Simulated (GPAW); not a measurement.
# Dielectric function and optical constants of C

Aim: the dielectric function of C, and the optical constants that follow from it. The cell comes from an older database entry, whose edges can differ from later determinations, mostly by under a per cent.

Method: DFT, PBE, plane-wave PAW (GPAW data sets), scalar-relativistic, RPA, optical limit, in GPAW 26.7.0.

The database entry behind the starting cell differs from later determinations by our own check (an axis about 1.2 % long against later determinations), so it need not match the best structure at ambient conditions.

## Step 1: Starting point

The structure is hexagonal, space group P6_3mc (No. 186). The conventional cell has a = 2.470 Å, b = 2.470 Å, c = 6.790 Å, α = 90.00°, β = 90.00°, γ = 120.00°. Nearest to C lie 3 C at 1.43 Å. Nearest to C lie 3 C at 1.43 Å.

Coordinates:

```xyz
4
Lattice="2.4700 0.0000 0.0000 -1.2350 2.1391 0.0000 0.0000 0.0000 6.7900" Properties=species:S:1:pos:R:3 pbc="T T T"
C     1.2350    0.7130    3.4289
C     0.0000    1.4261    0.0340
C     0.0000    0.0000    3.3950
C     0.0000    0.0000    0.0000
```

## Step 2: Dielectric function, RPA

Transitions between filled and empty bands, summed over the zone, give the optical response, so mesh, band count and broadening shape it.

The induced potential is part of this response.

Input file df.py:

```python
from gpaw.response.df import DielectricFunction

df = DielectricFunction('full.gpw', frequencies={'type': 'nonlinear', 'domega0': 0.03, 'omega2': 8},
                        ecut=70,
                        eta=0.12,
                        nbands=30,
                        rate=0.1,
                        txt='df.txt')
for direction in ['x', 'z']:
    df.get_dielectric_function(xc='RPA', direction=direction, filename=f'df_{direction}.csv')
```

Launch:

```bash
$ OMP_NUM_THREADS=1 python df.py
```

Numbers of over 12 decimals in the logs are rounded to 6 here.

The log of the run:

```text
Using integrator: PointIntegrator
NonLinearFrequencyDescriptor(from 0.000 to 53.918 eV, 475 points)
Nonperiodic BCs:  [False False False]
Using integrator: PointIntegrator
NonLinearFrequencyDescriptor(from 0.000 to 53.918 eV, 475 points)
Nonperiodic BCs:  [False False False]
Using integrator: PointIntegrator

Calculating chi0 body with:
    Ground state adapter containing:
    Number of spins: 1
    Number of kpoints: 1125
    Number of irreducible kpoints: 119
    Number of completely occupied states: 6
    Number of partially occupied states: 10

    Linear response parametrization:
    q_c: [0.0, 0.0, 0.0]
    Number of frequency points: 475
    Planewave cutoff: 70.0
    Number of bands: 30
    Number of planewaves: 51
    Broadening (eta): 0.12

Integrating chi0 body.

Symmetries of q_c:
    Direct symmetries (Uq -> q): 6
    Indirect symmetries (TUq -> q): 6
In total 12 allowed symmetries.

119 groups of equivalent kpoints. 89.422222% reduction.

Integral kind: spectral function

Calculating chi0 optical extensions with:
    Ground state adapter containing:
    Number of spins: 1
    Number of kpoints: 1125
    Number of irreducible kpoints: 119
    Number of completely occupied states: 6
    Number of partially occupied states: 10

    Linear response parametrization:
    Number of frequency points: 475
    Planewave cutoff: 70.0
    Number of bands: 30
    Number of planewaves: 51
    Broadening (eta): 0.12
Integrating chi0 head and wings.

Symmetries of q_c:
    Direct symmetries (Uq -> q): 6
    Indirect symmetries (TUq -> q): 6
In total 12 allowed symmetries.

119 groups of equivalent kpoints. 89.422222% reduction.

Integral kind: spectral function wings

Calculating drude chi0 with:
    Number of frequency points:475
    Plasma frequency decay rate: 0.1 eV

    Ground state adapter containing:
    Number of spins: 1
    Number of kpoints: 1125
    Number of irreducible kpoints: 119
    Number of completely occupied states: 6
    Number of partially occupied states: 10

Symmetries of q_c:
    Direct symmetries (Uq -> q): 6
    Indirect symmetries (TUq -> q): 6
In total 12 allowed symmetries.

119 groups of equivalent kpoints. 89.422222% reduction.

Integral kind: intraband
Plasma frequency:
[[0.73+0.j 0.  -0.j 0.  +0.j]
 [0.  -0.j 0.73+0.j 0.  -0.j]
 [0.  +0.j 0.  -0.j 0.35+0.j]]
```

Run time: 9.6 s. Hardware: 1 thread of Arm Neoverse V2, shared host; peak memory 0.22 GiB.

Numbers from this step:

| Item | Value |
| --- | --- |
| centre of weight of the strongest loss peak in the window | 6.920 eV |

The Im ε has structure finer than the step of the table below, so its rows give means over 0.25 eV, whole bins alone (the curve runs from 0.305 to 14.0 eV). Peaks (eV: height): E ∥ x 1.591: 17.8, 2.741: 13.3, 3.893: 17.0, 13.686: 8.98; E ∥ z 3.679: 0.985, 10.881: 2.77, 11.866: 5.83, 13.254: 3.98.

Sum at mesh points, not converged in k. The Im ε by photon energy; means over each step:

```csv
photon energy (eV),E ∥ x,E ∥ z
0.50,60.9,0.214
0.75,21.1,0.0759
1.00,6.85,0.0535
1.25,5.64,0.0713
1.50,14.0,0.200
1.75,11.8,0.351
2.00,8.38,0.678
2.25,6.55,0.508
2.50,7.04,0.487
2.75,11.8,0.528
3.00,8.06,0.353
3.25,8.46,0.402
3.50,8.35,0.731
3.75,11.4,0.847
4.00,15.7,0.718
4.25,9.99,0.577
4.50,8.10,0.442
4.75,4.27,0.320
5.00,3.80,0.244
5.25,3.55,0.159
5.50,2.50,0.173
5.75,1.87,0.162
6.00,1.34,0.104
6.25,1.38,0.120
6.50,1.10,0.0931
6.75,0.896,0.0746
7.00,0.905,0.0890
7.25,0.497,0.0573
7.50,0.605,0.0814
7.75,0.502,0.0638
8.00,0.417,0.0620
8.25,0.406,0.0796
8.50,0.327,0.0924
8.75,0.273,0.0863
9.00,0.290,0.0972
9.25,0.256,0.107
9.50,0.236,0.122
9.75,0.282,0.168
10.00,0.269,0.237
10.25,0.332,0.399
10.50,0.380,0.780
10.75,0.401,2.15
11.00,0.622,2.27
11.25,1.44,3.02
11.50,2.32,5.17
11.75,2.82,5.40
12.00,3.61,5.20
12.25,4.76,3.52
12.50,3.55,2.41
12.75,4.51,2.14
13.00,6.49,2.87
13.25,6.81,3.80
13.50,7.60,3.61
13.75,8.69,2.48
```

Values under 1 per cm are given as 1; sum at mesh points, not converged in k. Absorption coefficient against photon energy:

| photon energy (eV) | E ∥ x (1/cm) | E ∥ z (1/cm) |
| --- | --- | --- |
| 0.5 | 3.2e5 | 3215 |
| 1.0 | 2.4e5 | 1628 |
| 1.5 | 2.8e5 | 8513 |
| 2.0 | 4.1e5 | 43655 |
| 2.5 | 2.8e5 | 35176 |
| 3.0 | 4.8e5 | 34033 |
| 3.5 | 5.7e5 | 76826 |
| 4.0 | 1.2e6 | 90233 |
| 4.5 | 1.3e6 | 72467 |
| 5.0 | 9.6e5 | 41548 |
| 5.5 | 9.4e5 | 34179 |
| 6.0 | 6.8e5 | 19828 |
| 6.5 | 6.1e5 | 19846 |
| 7.0 | 4.8e5 | 21326 |
| 7.5 | 2.4e5 | 21040 |
| 8.0 | 1.4e5 | 14860 |
| 8.5 | 1.1e5 | 24123 |
| 9.0 | 88577 | 24756 |
| 9.5 | 67584 | 31166 |
| 10.0 | 73245 | 57346 |
| 10.5 | 1.0e5 | 1.7e5 |
| 11.0 | 1.6e5 | 5.4e5 |
| 11.5 | 5.1e5 | 1.3e6 |
| 12.0 | 8.6e5 | 1.8e6 |
| 12.5 | 9.0e5 | 1.3e6 |
| 13.0 | 1.6e6 | 1.1e6 |
| 13.5 | 2.0e6 | 1.8e6 |

The reflectivity at normal incidence has structure finer than the step of the table below, so its rows give means over 0.25 eV, whole bins alone (the curve runs from 0.305 to 14.0 eV). Peaks (eV: height): E ∥ x 1.626: 48.7, 2.741: 42.1, 4.654: 61.8; E ∥ z 1.876: 7.48, 12.102: 28.3, 13.774: 31.4.

Sum at mesh points, not converged in k. Reflectivity at normal incidence against photon energy; means over each step:

| photon energy (eV) | E ∥ x (%) | E ∥ z (%) |
| --- | --- | --- |
| 0.50 | 75.4 | 4.04 |
| 0.75 | 75.7 | 5.08 |
| 1.00 | 51.5 | 5.66 |
| 1.25 | 27.3 | 6.17 |
| 1.50 | 42.8 | 6.78 |
| 1.75 | 42.3 | 7.02 |
| 2.00 | 35.8 | 6.90 |
| 2.25 | 28.4 | 5.50 |
| 2.50 | 30.4 | 5.96 |
| 2.75 | 40.5 | 5.21 |
| 3.00 | 33.6 | 5.07 |
| 3.25 | 33.2 | 6.15 |
| 3.50 | 33.3 | 6.67 |
| 3.75 | 38.2 | 5.57 |
| 4.00 | 51.4 | 5.01 |
| 4.25 | 53.1 | 3.71 |
| 4.50 | 56.4 | 3.58 |
| 4.75 | 57.4 | 3.39 |
| 5.00 | 47.1 | 3.35 |
| 5.25 | 48.4 | 3.65 |
| 5.50 | 49.4 | 4.01 |
| 5.75 | 47.2 | 3.98 |
| 6.00 | 40.0 | 4.21 |
| 6.25 | 28.4 | 4.45 |
| 6.50 | 27.8 | 4.54 |
| 6.75 | 14.6 | 4.87 |
| 7.00 | 13.1 | 5.01 |
| 7.25 | 4.81 | 5.30 |
| 7.50 | 2.18 | 5.58 |
| 7.75 | 1.46 | 5.80 |
| 8.00 | 1.27 | 6.17 |
| 8.25 | 1.74 | 6.54 |
| 8.50 | 2.16 | 6.86 |
| 8.75 | 3.08 | 7.27 |
| 9.00 | 4.00 | 7.80 |
| 9.25 | 4.76 | 8.36 |
| 9.50 | 5.92 | 9.12 |
| 9.75 | 6.98 | 10.0 |
| 10.00 | 8.04 | 11.2 |
| 10.25 | 9.36 | 12.8 |
| 10.50 | 10.6 | 15.3 |
| 10.75 | 12.2 | 18.2 |
| 11.00 | 14.8 | 16.5 |
| 11.25 | 17.6 | 20.0 |
| 11.50 | 19.1 | 24.9 |
| 11.75 | 19.5 | 25.4 |
| 12.00 | 22.2 | 28.1 |
| 12.25 | 23.3 | 24.9 |
| 12.50 | 20.0 | 16.6 |
| 12.75 | 23.7 | 11.5 |
| 13.00 | 28.7 | 15.0 |
| 13.25 | 29.2 | 21.5 |
| 13.50 | 31.3 | 25.7 |
| 13.75 | 36.5 | 29.8 |

The loss function −Im 1/ε at q → 0 has structure finer than the step of the table below, so its rows give means over 0.25 eV, whole bins alone (the curve runs from 0.305 to 14.0 eV). Peaks (eV: height): E ∥ x 6.656: 1.16, 7.097: 1.39; E ∥ z 4.156: 0.177, 12.585: 0.425.

Sum at mesh points, not converged in k. The loss function −Im 1/ε at q → 0 by energy loss; means over each step:

| energy loss (eV) | E ∥ x | E ∥ z |
| --- | --- | --- |
| 0.50 | 0.0146 | 0.0448 |
| 0.75 | 0.0261 | 0.0122 |
| 1.00 | 0.115 | 0.00770 |
| 1.25 | 0.0988 | 0.00933 |
| 1.50 | 0.0467 | 0.0238 |
| 1.75 | 0.0844 | 0.0404 |
| 2.00 | 0.119 | 0.0848 |
| 2.25 | 0.0990 | 0.0787 |
| 2.50 | 0.0764 | 0.0688 |
| 2.75 | 0.0710 | 0.0867 |
| 3.00 | 0.110 | 0.0582 |
| 3.25 | 0.0920 | 0.0538 |
| 3.50 | 0.0975 | 0.0955 |
| 3.75 | 0.0652 | 0.143 |
| 4.00 | 0.0616 | 0.131 |
| 4.25 | 0.0857 | 0.136 |
| 4.50 | 0.0865 | 0.102 |
| 4.75 | 0.122 | 0.0748 |
| 5.00 | 0.180 | 0.0568 |
| 5.25 | 0.181 | 0.0342 |
| 5.50 | 0.219 | 0.0344 |
| 5.75 | 0.288 | 0.0322 |
| 6.00 | 0.476 | 0.0198 |
| 6.25 | 0.632 | 0.0217 |
| 6.50 | 0.821 | 0.0166 |
| 6.75 | 1.08 | 0.0124 |
| 7.00 | 1.09 | 0.0144 |
| 7.25 | 0.933 | 0.00880 |
| 7.50 | 0.488 | 0.0119 |
| 7.75 | 0.372 | 0.00895 |
| 8.00 | 0.220 | 0.00815 |
| 8.25 | 0.162 | 0.00981 |
| 8.50 | 0.108 | 0.0108 |
| 8.75 | 0.0682 | 0.00947 |
| 9.00 | 0.0586 | 0.00977 |
| 9.25 | 0.0444 | 0.00996 |
| 9.50 | 0.0326 | 0.0101 |
| 9.75 | 0.0326 | 0.0121 |
| 10.00 | 0.0264 | 0.0145 |
| 10.25 | 0.0266 | 0.0201 |
| 10.50 | 0.0258 | 0.0283 |
| 10.75 | 0.0219 | 0.0634 |
| 11.00 | 0.0241 | 0.0849 |
| 11.25 | 0.0419 | 0.0749 |
| 11.50 | 0.0607 | 0.107 |
| 11.75 | 0.0742 | 0.141 |
| 12.00 | 0.0729 | 0.186 |
| 12.25 | 0.112 | 0.291 |
| 12.50 | 0.103 | 0.383 |
| 12.75 | 0.0854 | 0.308 |
| 13.00 | 0.0866 | 0.230 |
| 13.25 | 0.112 | 0.232 |
| 13.50 | 0.102 | 0.274 |
| 13.75 | 0.110 | 0.392 |

The Im ε, E ∥ x has structure finer than the step of the table below, so its rows give means over 0.25 eV, whole bins alone (the curve runs from 0.305 to 14.0 eV). Peaks (eV: height): without local fields 1.591: 17.8, 2.741: 13.4, 3.893: 17.4, 12.181: 5.98, 13.686: 9.09; with local fields 1.591: 17.8, 2.741: 13.3, 3.893: 17.0, 13.686: 8.98.

Sum at mesh points, not converged in k. Im ε, E ∥ x against photon energy; means over each step:

```csv
photon energy (eV),without local fields,with local fields
0.50,60.9,60.9
0.75,21.1,21.1
1.00,6.86,6.85
1.25,5.65,5.64
1.50,14.1,14.0
1.75,11.8,11.8
2.00,8.42,8.38
2.25,6.61,6.55
2.50,7.10,7.04
2.75,12.0,11.8
3.00,8.16,8.06
3.25,8.60,8.46
3.50,8.46,8.35
3.75,11.7,11.4
4.00,15.9,15.7
4.25,10.1,9.99
4.50,8.14,8.10
4.75,4.29,4.27
5.00,3.84,3.80
5.25,3.59,3.55
5.50,2.52,2.50
5.75,1.89,1.87
6.00,1.36,1.34
6.25,1.41,1.38
6.50,1.12,1.10
6.75,0.915,0.896
7.00,0.925,0.905
7.25,0.509,0.497
7.50,0.624,0.605
7.75,0.519,0.502
8.00,0.433,0.417
8.25,0.423,0.406
8.50,0.343,0.327
8.75,0.288,0.273
9.00,0.308,0.290
9.25,0.274,0.256
9.50,0.255,0.236
9.75,0.309,0.282
10.00,0.299,0.269
10.25,0.374,0.332
10.50,0.434,0.380
10.75,0.472,0.401
11.00,0.782,0.622
11.25,1.89,1.44
11.50,2.98,2.32
11.75,3.57,2.82
12.00,4.45,3.61
12.25,5.13,4.76
12.50,3.76,3.55
12.75,4.93,4.51
13.00,6.88,6.49
13.25,6.79,6.81
13.50,7.79,7.60
13.75,8.72,8.69
```

Optical constants at common wavelengths, from n + ik = √ε:

| wavelength (nm) | n x | k x | R (%) x | 1/α x | n z | k z | R (%) z | 1/α z |
| --- | --- | --- | --- | --- | --- | --- | --- | --- |
| 1064 | 2.04 | 1.227 | 24.2 | 69 nm | 1.65 | 0.018 | 6.0 | 4.8 µm |
| 800 | 3.67 | 2.347 | 46.3 | 27 nm | 1.71 | 0.074 | 6.9 | 858 nm |
| 633 | 2.28 | 2.142 | 40.6 | 24 nm | 1.70 | 0.198 | 7.3 | 254 nm |
| 532 | 2.71 | 1.413 | 31.2 | 30 nm | 1.59 | 0.138 | 5.4 | 306 nm |
| 308 | 2.62 | 2.970 | 52.2 | 8.3 nm | 1.53 | 0.236 | 5.3 | 104 nm |
| 248 | 0.99 | 1.878 | 47.1 | 11 nm | 1.43 | 0.083 | 3.2 | 239 nm |
| 193 | 0.66 | 0.990 | 29.6 | 16 nm | 1.54 | 0.036 | 4.5 | 428 nm |

In reflection the computed colour is faintly violet: x = 0.309, y = 0.298, luminous reflectivity 18 %.

## Step 3: Outcome

```yaml
centre_of_weight_of_the_strongest_loss_peak_in_the_window_first_axis: 6.92 eV
```

In words: At this level (PBE, RPA) C is a metal. The mesh is too coarse to trust the carriers' weight, the reflectivity or the colour to better than tens of per cent. In reflection the computed colour is faintly violet: x = 0.309, y = 0.298, luminous reflectivity 18 %. The carriers' damping of 0.1 eV is typed, not computed; it shapes the response at the lowest energies. GPAW's carrier term has the form −ωp²/(ω + i·rate)², which damps like twice the rate and fails at low energy, so the curves leave the lowest energies out. The sum runs over mesh points 0.20 Å⁻¹ apart with no interpolation, so peaks are partly noise of the mesh, and the Drude plasma energy, a sum over the Fermi surface, isn't converged. Besides steps told in other documents, this task had 10 steps that the program refused or didn't finish; those not told in a step above aren't shown.

[Machine, clock and banner lines and Python warnings are left out of the logs.]

[Logs are printed without paths, hosts, clocks, repeated set-up lines and the standing remarks that a program may print on its own settings, such as how far it seeks lower states.]

[Hosts, paths, dates, database ids (printed as entryN), source tags and the programs' standing remarks are cut or masked in the printed files.]
